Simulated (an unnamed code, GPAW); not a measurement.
# Where the muon stops in RbAlF4

Aim: the sites at which an implanted muon comes to rest in RbAlF4, and what a muon-spin experiment would see there. The muon is a hydrogen atom in the runs.

Program: the unnamed code. Level of theory: DFT, PBE, plane-wave PAW, PAW set soft_1, spin-polarised where the cell is neutral, scalar-relativistic. Results are calculated unless marked as measured.

## 1. Starting point

The cell holds 25 atoms: 4 Rb, 4 Al, 16 F and 1 H. Cell: a = 7.317 Å, b = 7.317 Å, c = 8.157 Å, α = 63.4°, β = 63.4°, γ = 90.0°. It derives from RbAlF4. Nearest the centre at fractional (0.328, 0.325, 0.837): H25 at 0.00 Å, F19 at 2.06 Å, F22 at 2.07 Å, Rb1 at 2.12 Å, F21 at 2.13 Å, F17 at 2.14 Å, F16 at 2.63 Å, F15 at 2.67 Å. The cell carries charge +1.

## 2. Start at (0.328, 0.325, 0.837), cell charge +1

The muon is put into a void, 2.06 Å from the nearest atom. The cell has one electron fewer, as for a bare positive muon.

Input file input.yaml:

```yaml
crystal:
  lattice:
    - [0.0, -7.3172, 0.0]
    - [-7.3172, 0.0, 0.0]
    - [-3.6586, -3.6586, -6.3061]
  atoms:
    - { symbol: Rb, position: [0.5, 0.5, 0.5] }
    - { symbol: Rb, position: [0.0, 0.5, 0.5] }
    - { symbol: Rb, position: [0.5, 0.0, 0.5] }
    - { symbol: Rb, position: [0.0, 0.0, 0.5] }
    - { symbol: Al, position: [0.5, 0.5, 0.0] }
    - { symbol: Al, position: [0.0, 0.5, 0.0] }
    - { symbol: Al, position: [0.5, 0.0, 0.0] }
    - { symbol: Al, position: [0.0, 0.0, 0.0] }
    - { symbol: F, position: [0.8615, 0.8615, 0.277] }
    - { symbol: F, position: [0.3615, 0.8615, 0.277] }
    - { symbol: F, position: [0.8615, 0.3615, 0.277] }
    - { symbol: F, position: [0.3615, 0.3615, 0.277] }
    - { symbol: F, position: [0.6385, 0.6385, 0.723] }
    - { symbol: F, position: [0.1385, 0.6385, 0.723] }
    - { symbol: F, position: [0.6385, 0.1385, 0.723] }
    - { symbol: F, position: [0.1385, 0.1385, 0.723] }
    - { symbol: F, position: [0.25, 0.5, 0.0] }
    - { symbol: F, position: [0.75, 0.5, 0.0] }
    - { symbol: F, position: [0.25, 0.0, 0.0] }
    - { symbol: F, position: [0.75, 0.0, 0.0] }
    - { symbol: F, position: [0.5, 0.25, 0.0] }
    - { symbol: F, position: [0.0, 0.25, 0.0] }
    - { symbol: F, position: [0.5, 0.75, 0.0] }
    - { symbol: F, position: [0.0, 0.75, 0.0] }
    - { symbol: H, position: [0.32764, 0.32491, 0.8365] }
total_charge: 1
kpoints:
  mp_grid: { grid: [2, 2, 2] }
scf:
  lower_state_search: "off"
  occupations: { method: fermi_dirac, width: 0.02 }
hamiltonian:
  xc: pbe
  pseudopotentials: { kind: paw, paw: { folder: soft_1 } }
output:
  forces: true
# [... lines on directions and stored grids left out ...]
relax:
  f_tol: 0.03
  max_steps: 35
```

Launch:

```
dft run input.yaml --threads 4 --pin off --max-ram 8192MiB --backend cpu --events-out ev --progress --plain --runs-dir out
```

Numbers of over 12 decimals in the logs are rounded to 6 here.

Log:

```text
Engine: dft, aarch64-unknown-linux-gnu
Pseudopotentials: kind: paw
Pseudopotential: Rb, paw, valence charge 9, recommended cutoff 420 eV (normal), soft_1/Rb.paw
Pseudopotential: Al, paw, valence charge 3, recommended cutoff 420 eV (normal), soft_1/Al.paw
Pseudopotential: F, paw, valence charge 7, recommended cutoff 420 eV (normal), soft_1/F.paw
Pseudopotential: H, paw, valence charge 1, recommended cutoff 420 eV (normal), soft_1/H.paw
Functional definition: PBE
  parameter kappa = 0.804
  parameter beta = 0.066725
  exchange = pbe_x(kappa = kappa, mu = beta*pi^2/3)
  correlation = pbe_c(beta = beta)
Crystal: 25 atoms, lattice volume = 337.638 Å³
Basis set: ecut = 420 eV, 6621 PW (Γ), exchange–correlation on 100×100×120 points (8 copies of the dense FFT grid, shifted against one another)
Bands: 105, of which v1, the nominal top of the filled ones, is band 80 counted from 1 (79 counted from 0)
Symmetry: 1 space group operations
Space group: P1 (ITA 1), of the structure as read, at distance tolerance 7.0e-5 Å
k-points: 8
Non-local potential: Rb, projectors of the file, l = 0: 3, l = 1: 2, l = 2: 2
Non-local potential: Al, projectors of the file, l = 0: 2, l = 1: 2, l = 2: 1
Non-local potential: F, projectors of the file, l = 0: 2, l = 1: 2, l = 2: 1
Non-local potential: H, projectors of the file, l = 0: 2, l = 1: 1
PAW form: soft (Blöchl's): semilocal exchange-correlation on the pseudo side does not see the compensation charge
PAW one-centre angular grid: Rb, 110 points (default); XC on 64 Gauss nodes
PAW one-centre angular grid: Al, 110 points (default); XC on 64 Gauss nodes
PAW one-centre angular grid: F, 110 points (default); XC on 64 Gauss nodes
PAW one-centre angular grid: H, 110 points (default); XC on 64 Gauss nodes
Initial density: superposition of atomic densities (chi_scale 0.1, normalization cell, long waves kept (reshape's long-wave potential 0.32 eV rms))
Initial wavefunctions: pseudopotential atomic-orbital guess
Functional: x = pbe(κ = 0.804, μ = 0.219515), c = pbe(β = 0.066725)
SCF iter   1: F=—  HF=-28220.334529 eV  |F-HF|=—  |Δ(HF+E_count)|=         —  Δρ=6.01e-2  dr2=3.26e1  ethr=3.10e-3  ⟨swp⟩=6.0  Hψ=3668  notcnv=0  defer=63
preconditioner: auto → Resta (q_TF=auto, 2.409 Å⁻¹)  ε∞=3.8  [insulator: Δε(μ)=0.887 eV  Ē_g=15.002 eV  σ=0.020 eV  W_gap=1.00  n_scr=68 (ndim 8)  ℏωp=24.9 eV  f_vac=0.000  D(μ)=0.00/eV (n_scr^D=0)  ε∞_Penn≈3.8]
SCF iter   2: F=—  HF=-28211.321787 eV  |F-HF|=—  |Δ(HF+E_count)|=    9.01e0  Δρ=3.19e-2  dr2=1.30e1  ethr=3.10e-3  ⟨swp⟩=3.0  Hψ=1716  notcnv=0  defer=146
SCF iter   3: F=—  HF=-28205.145518 eV  |F-HF|=—  |Δ(HF+E_count)|=    6.18e0  Δρ=1.26e-2  dr2=9.04e-1  ethr=3.10e-3  ⟨swp⟩=4.0  Hψ=1706  notcnv=0  defer=157
[...]
NSCF: frozen V_eff on 8 k-points
[...]
SCF converged after 6 iterations
Free energy (F): -28209.324690 eV
Harris-Foulkes:  -28209.324690 eV  (|F-HF|=4.80e-10)
Internal energy: -28209.324690 eV  (E = F + TS)
E sigma→0 (E₀):  -28209.324690 eV
Fermi energy:    5.453098 eV
[...]
--- Forces (eV/Å), atoms counted from 1 ---
  atom   1  Rb     0.00011865    -0.00010734     0.00175546
  atom   2  Rb    -0.00001323     0.00025313     0.00802992
  atom   3  Rb     0.00007736    -0.00042327    -0.00776469
  atom   4  Rb    -0.00026079     0.00012818    -0.00179634
  atom   5  Al     0.00052577    -0.01502574     0.00019129
  atom   6  Al    -0.00062250     0.01544340    -0.00095410
  atom   7  Al    -0.00045220    -0.01511429     0.00003604
  atom   8  Al    -0.00014206     0.01586301    -0.00140161
[...]
atom  22  F      0.00010305    -0.00236621     0.00001073
  atom  23  F     -0.00079166     0.00020877     0.00004916
  atom  24  F      0.00006343    -0.00015512     0.00003192
  atom  25  H     -0.00040768     0.00003062    -0.00000166
  max |Σ_I F_I| component: 2.40e-5 eV/Å
--- Band table (eV; the first three rows and the last of 8) ---
  k-point 0: bands = [... 76 lower, 1.6282, 1.6371, 1.8301, 1.9597, 8.8567, 11.4502, 11.6844, 11.7508, ... 21 higher]
  k-point 1: bands = [... 76 lower, 1.6414, 1.6949, 2.0114, 2.0444, 9.9752, 10.8141, 11.4741, 11.9113, ... 21 higher]
  k-point 2: bands = [... 76 lower, 1.7296, 1.7437, 1.7529, 1.7703, 10.3059, 10.4166, 11.8069, 11.8204, ... 21 higher]
  k-point 7: bands = [... 76 lower, 1.6952, 1.7598, 1.7811, 1.7924, 10.7291, 10.9527, 11.4711, 11.5890, ... 21 higher]
--- Relaxed structure (16 steps of the walk, 16 accepted, 0 SCFs on fresh bases) ---
  F+E_penalty+E_count = -28209.32468978 eV   max|allowed force component| = 1.586e-2 eV/Å
  atoms:
    - { symbol: Rb, position: [0.512447, 0.512410, 0.474790] }
    - { symbol: Rb, position: [0.00187999, 0.501709, 0.495938] }
    - { symbol: Rb, position: [0.504305, 0.00427501, 0.491004] }
    - { symbol: Rb, position: [-0.00621835, -0.0064093, 0.512100] }
    - { symbol: Al, position: [0.513407, 0.505352, -0.00658469] }
    - { symbol: Al, position: [-0.00712674, 0.505357, -0.0065831] }
    - { symbol: Al, position: [0.513349, 0.000620587, -0.00650169] }
    - { symbol: Al, position: [-0.00718476, 0.000645903, -0.0065011] }
    - { symbol: F, position: [0.871854, 0.865943, 0.269965] }
    - { symbol: F, position: [0.357825, 0.865968, 0.269954] }
    - { symbol: F, position: [0.871161, 0.363804, 0.269935] }
    - { symbol: F, position: [0.358621, 0.363728, 0.269935] }
    - { symbol: F, position: [0.634370, 0.640089, 0.716954] }
    - { symbol: F, position: [0.148373, 0.640042, 0.716965] }
    - { symbol: F, position: [0.635073, 0.142161, 0.716979] }
    - { symbol: F, position: [0.147575, 0.142260, 0.716981] }
[...]
- { symbol: F, position: [0.563260, 0.253022, -0.00661566] }
    - { symbol: F, position: [-0.057033, 0.252995, -0.00651433] }
    - { symbol: F, position: [0.445145, 0.752951, -0.00649006] }
    - { symbol: F, position: [0.061056, 0.753028, -0.00657011] }
    - { symbol: H, position: [0.253108, 0.252990, 0.993462] }
```

Elapsed: 80 s, on 4 threads of Arm Neoverse V1, shared host; peak memory 1.1 GiB.

Relaxation path:

```
step  energy less that of the first step (eV)  largest force component (eV/Å)
   1                                   0.0000                          2.0546
   2                                  -0.7618                          2.0940
   3                                  -1.4779                          1.9432
   4                                  -2.1062                          1.5073
   5                                  -2.6678                          1.5302
   6                                  -3.2151                          1.4357
   7                                  -3.4719                          0.4878
   8                                  -3.6316                          0.2783
   9                                  -3.7155                          0.7330
  10                                  -3.8740                          0.4852
  11                                  -3.9974                          0.7145
  12                                  -4.1787                          0.6871
  13                                  -4.3456                          0.4596
  14                                  -4.4749                          0.1509
  15                                  -4.4814                          0.0408
  16                                  -4.4817                          0.0159
```

The atoms that moved most (Å):

```
atom      dx      dy      dz  length
 H25  -0.048  -0.029  -0.990   0.991
 F17   0.673   0.001   0.038   0.674
 F19  -0.669   0.001   0.045   0.671
 F20   0.447   0.001   0.037   0.449
 F18  -0.443   0.001   0.045   0.445
 F22   0.002   0.441   0.041   0.443
 F21   0.002  -0.439   0.042   0.441
 F23   0.002   0.425   0.041   0.427
```

The relaxed structure:

```xyz
25
Lattice="0.0000 -7.3172 0.0000 -7.3172 0.0000 0.0000 -3.6586 -3.6586 -6.3061" Properties=species:S:1:pos:R:3 pbc="T T T"
Rb   -5.4865   -5.4867   -2.9941
Rb   -5.4855   -1.8282   -3.1274
Rb   -1.8277   -5.4865   -3.0963
Rb   -1.8267   -1.8281   -3.2294
Al   -3.6737   -3.7326    0.0415
Al   -3.6737    0.0762    0.0415
Al    0.0192   -3.7325    0.0410
Al    0.0191    0.0764    0.0410
F    -7.3240   -7.3672   -1.7024
F    -7.3241   -3.6059   -1.7024
F    -3.6496   -7.3620   -1.7022
F    -3.6491   -3.6117   -1.7022
F    -7.3067   -7.2649   -4.5212
F    -7.3064   -3.7088   -4.5213
F    -3.6634   -7.2701   -4.5213
F    -3.6641   -3.7030   -4.5214
F    -2.9852   -1.8282    0.0379
F    -4.1017   -5.4868    0.0454
F    -0.6694   -1.8280    0.0446
F     0.4471   -5.4866    0.0368
F    -1.8272   -4.0973    0.0417
F    -1.8274    0.4412    0.0411
F    -5.4857   -3.2335    0.0409
F    -5.4860   -0.4227    0.0414
H    -5.4859   -5.4867   -6.2649
```

Nearest to the muon at the end: F 1.16 Å, F 1.16 Å, F 2.27 Å, F 2.27 Å, Al 2.65 Å, Al 2.65 Å. The second moment of the nuclear dipoles gives a zero-field width Δ of 1.490 μs⁻¹; so close to fluorine the signal oscillates rather than decays.

With ¹⁹F at 1.16 Å, ¹⁹F at 1.16 Å, ¹⁹F at 2.27 Å and ¹⁹F at 2.27 Å as the nearest spin-1/2 nuclei, the zero-field signal is simulated from their dipoles alone.

Zero field, powder, muon with the nuclei of the cluster table alone, static positions. The muon polarisation, P(t) by time:

time (μs), muon polarisation, P(t) and a bar:
```
      0.0      1.000 ##############################
      0.5      0.567 ################
      1.0      0.147 ###
      1.5      0.463 #############
      2.0      0.660 ###################
      2.5      0.345 #########
      3.0      0.269 ######
      3.5      0.420 ###########
      4.0      0.229 #####
      4.5      0.119 ##
      5.0      0.473 #############
      5.5      0.550 ################
      6.0      0.129 ##
      6.5      0.068 
      7.0      0.423 ###########
      7.5      0.390 ##########
      8.0      0.070 
      8.5      0.093 #
      9.0      0.244 ######
      9.5      0.159 ###
     10.0      0.129 ##
     10.5      0.259 ######
     11.0      0.247 ######
     11.5      0.189 ####
     12.0      0.320 ########
     12.5      0.397 ###########
     13.0      0.269 ######
     13.5      0.230 #####
     14.0      0.335 #########
     14.5      0.335 #########
     15.0      0.257 ######
```

The relaxation ends 179 meV an atom lower, with a largest force component of 0.016 eV/Å.

(Continued in part 2 of 3.)

[Logs are printed without paths, hosts, clocks, repeated set-up lines and the standing remarks that a program may print on its own settings, such as how far it seeks lower states.]

[Hosts, paths, dates, database ids (printed as entryN), source tags and the programs' standing remarks are cut or masked in the printed files.]
